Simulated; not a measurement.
# Bands by layer and vacuum level of the (111) face of rock-salt YN (slab Y5N6), part 3 of 3

How far below the vacuum do the levels of the (111) face of rock-salt YN (slab Y5N6) lie, and where along the normal do they sit?

DFT, PBE, plane-wave PAW, default files, scalar-relativistic.

So far, gap on the k-mesh (eV): step 2 (the crystal that the slab is cut from) 0.179.

### Step 4. Bands by layer (continued)

Regions along c: top from 18.5 to 24.2 Å, middle from 11.8 to 15.3 Å.

States with weight above 0.08 nearest the zero at K of the zone, within the window kept, -3.9 to 3.6 eV (levels that the program groups as degenerate share a row):

```
E (eV)  weight, total  weight, top  weight, middle  spin
 -1.54           2.00         0.01            1.15  down
 -1.44           1.00         0.19            0.01  down
 -1.43           1.00         0.17            0.09  down
 -1.42           2.00         0.15            0.70  down
 -1.14           2.00         0.48            0.22    up
 -1.00           1.00         0.41            0.00  down
 -1.00           1.00         0.41            0.00  down
 -0.99           2.00         0.85            0.00    up
  0.00           2.00         0.93            0.00  down
  0.36           2.00         0.87            0.01  down
```

States with weight above 0.08 nearest the zero at Γ of the zone, within the window kept, -3.9 to 3.6 eV (levels that the program groups as degenerate share a row):

```
E (eV)  weight, total  weight, top  weight, middle  spin
 -1.10           1.00         0.16            0.13    up
 -1.05           1.00         0.29            0.21  down
 -0.82           2.00         0.45            0.70  down
 -0.50           2.00         0.20            0.32    up
 -0.25           1.00         0.07            0.34    up
 -0.22           1.00         0.29            0.06  down
  0.00           2.00         0.09            0.86    up
  0.00           2.00         0.37            0.19  down
  0.23           1.00         0.16            0.22  down
  0.34           2.00         0.21            0.60  down
```

The largest force component on a free atom is 0.002 eV/Å, so the atoms are at rest for these settings too. At the Fermi level the DOS is 7.70 states/eV a cell, and on the broadened curves N 2p holds 85 % of the total there.

### Step 5. Another try

In this try the input is made faulty on purpose, to show what that does.

This step: DFT, PBE, plane-wave PAW, default files, scalar-relativistic; changed: hamiltonian.hubbard = {"sites": [{"species": "Y", "l": "d", "u_eff": -5.0}]}, scf.max_iter = 60.

Contents of input.yaml:

```yaml
crystal:
  lattice:
    - [3.4485597718, 0.0, 0.0]
    - [1.7242798859, 2.9865403689, 0.0]
    - [0.0, 0.0, 27.0786863142]
  atoms:
    - { symbol: "N", position: [0.6666666667, 0.6666666667, 0.7465683137], spin: 0.3 }
    - { symbol: "Y", position: [0.3333333333, 0.3333333333, 0.7111917734] }
    - { symbol: "N", position: [0.0, 0.0, 0.6531067027], spin: 0.3 }
    - { symbol: "Y", position: [0.6666666667, 0.6666666667, 0.603983525] }
    - { symbol: "N", position: [0.3333333333, 0.3333333333, 0.551991763], spin: 0.3 }
    - { symbol: "Y", position: [0.0, 1.0, 0.5] }
    - { symbol: "N", position: [0.6666666667, 0.6666666667, 0.448008237], spin: 0.3 }
    - { symbol: "Y", position: [0.3333333333, 0.3333333333, 0.396016475] }
    - { symbol: "N", position: [0.0, 0.0, 0.3468932973], spin: 0.3 }
    - { symbol: "Y", position: [0.6666666667, 0.6666666667, 0.2888082266] }
    - { symbol: "N", position: [0.3333333333, 0.3333333333, 0.2534316863], spin: 0.3 }
magnetization:
  spin_polarized: true
kpoints:
  mp_grid: { grid: [12, 12, 1] }
scf:
  occupations: { method: fermi_dirac, width: 0.05 }
  n_extra_bands: 11
  max_iter: 60
hamiltonian:
  xc: pbe
  pseudopotentials: { kind: paw }
  hubbard: { sites: [{ species: "Y", l: d, u_eff: -5.0 }] }
output:
  forces: true
  write_potential: true
  volumetric_format: []
  dos:
    projected: true
    de: 0.05
    e_range: [-30, 12]
    method: { smearing: { sigma: 0.15, scheme: gaussian } }
```

Command:

```console
$ dft run input.yaml --threads 4 --pin off --max-ram 14336MiB --backend cpu --events-out ev --progress --plain --runs-dir out
```

Elapsed: 23 s, on 4 threads of Arm Neoverse V1, shared host; peak memory 1.1 GiB; 92 s of CPU time.

Residual by cycle:

cycle, log10 residual and a bar from the least value:
```
        1        1.4 ##############################
        3        0.6 ###########################
        5        0.8 ############################
        7       -0.4 ########################
        9       -1.3 #####################
       11       -2.8 ################
       13       -1.9 ###################
       15       -3.5 ##############
       17       -3.7 #############
       19       -5.7 ######
       21       -5.2 ########
       23       -7.7
```

The run finished. A setting was moved off its sound value on purpose, so it serves as a test and not as the result.

The fault put into the input: an enormous or negative U (hamiltonian.hubbard).

The two runs compared:

```
                                                                             quantity  this run  sound run  difference
                                                                smearing term TS (eV)  0.066788   0.067500     -7.1e-4
                                                                    Fermi energy (eV)    2.8765     3.4298      -0.553
                                                               gap by band count (eV)  -0.26451   -0.13287      -0.132
                                                                   magnetization (μB)    2.9538     2.9675     -0.0137
                                                          absolute magnetization (μB)    3.1667     3.1283      0.0385
share of occupied states in no projected shell (of the occupied states in the window)    0.0023     0.0032     -9.0e-4
                                              DOS at the Fermi level (states/eV/cell)    8.0908     7.6957       0.395
                                                       work function, upper face (eV)    6.8113     6.3788       0.433
                                                       work function, lower face (eV)    6.8113     6.3788       0.433
```

The two runs differ clearly in the gap by band count: -0.265 eV against -0.133 eV.

### Step 6. Outcome

| Property | Result |
| --- | --- |
| work function | 6.38 eV |
| Y 4d centre of the filled part above −10 eV, from the plotted curve, middle | -1.90 eV |

The Fermi level of the (111) face of rock-salt YN (slab Y5N6) lies 6.38 eV below the vacuum. Only the strongest levels a point were stored, too few to count surface states. At 21.2 eV the valence spectrum has its highest listed peak within 9.95 eV at 1.5 eV (N 2p). At 1486.7 eV the valence spectrum has its highest listed peaks within 13 eV at 1.6 eV (Y 4d) and 11.8 eV (N 2s), and the deeper Y 4p line at 20.5 eV is higher still (without the spin–orbit splitting that a measurement shows). The shell named is the one with most of the intensity, cross sections included, not always the one with most states there. The state is magnetic, reached from one typed start; no other magnetic start was tried. Small or evenly spaced maxima in the DOS and spectra can be ripples of the k-mesh or the slab's few quantum-well levels. The slab's own atoms span 13.4 Å, so bulk bands appear as a few quantum-well levels, and states of the two faces can mix.

[Logs are printed without paths, hosts, clocks, repeated set-up lines and the standing remarks that a program may print on its own settings, such as how far it seeks lower states.]

[Hosts, paths, dates, database ids (printed as entryN), source tags and the programs' standing remarks are cut or masked in the printed files.]

[Maps of the electrostatic potential energy from the program leave out the sawtooth potential of an applied field or a dipole correction, so their vacuum need not be flat; work functions include it.]
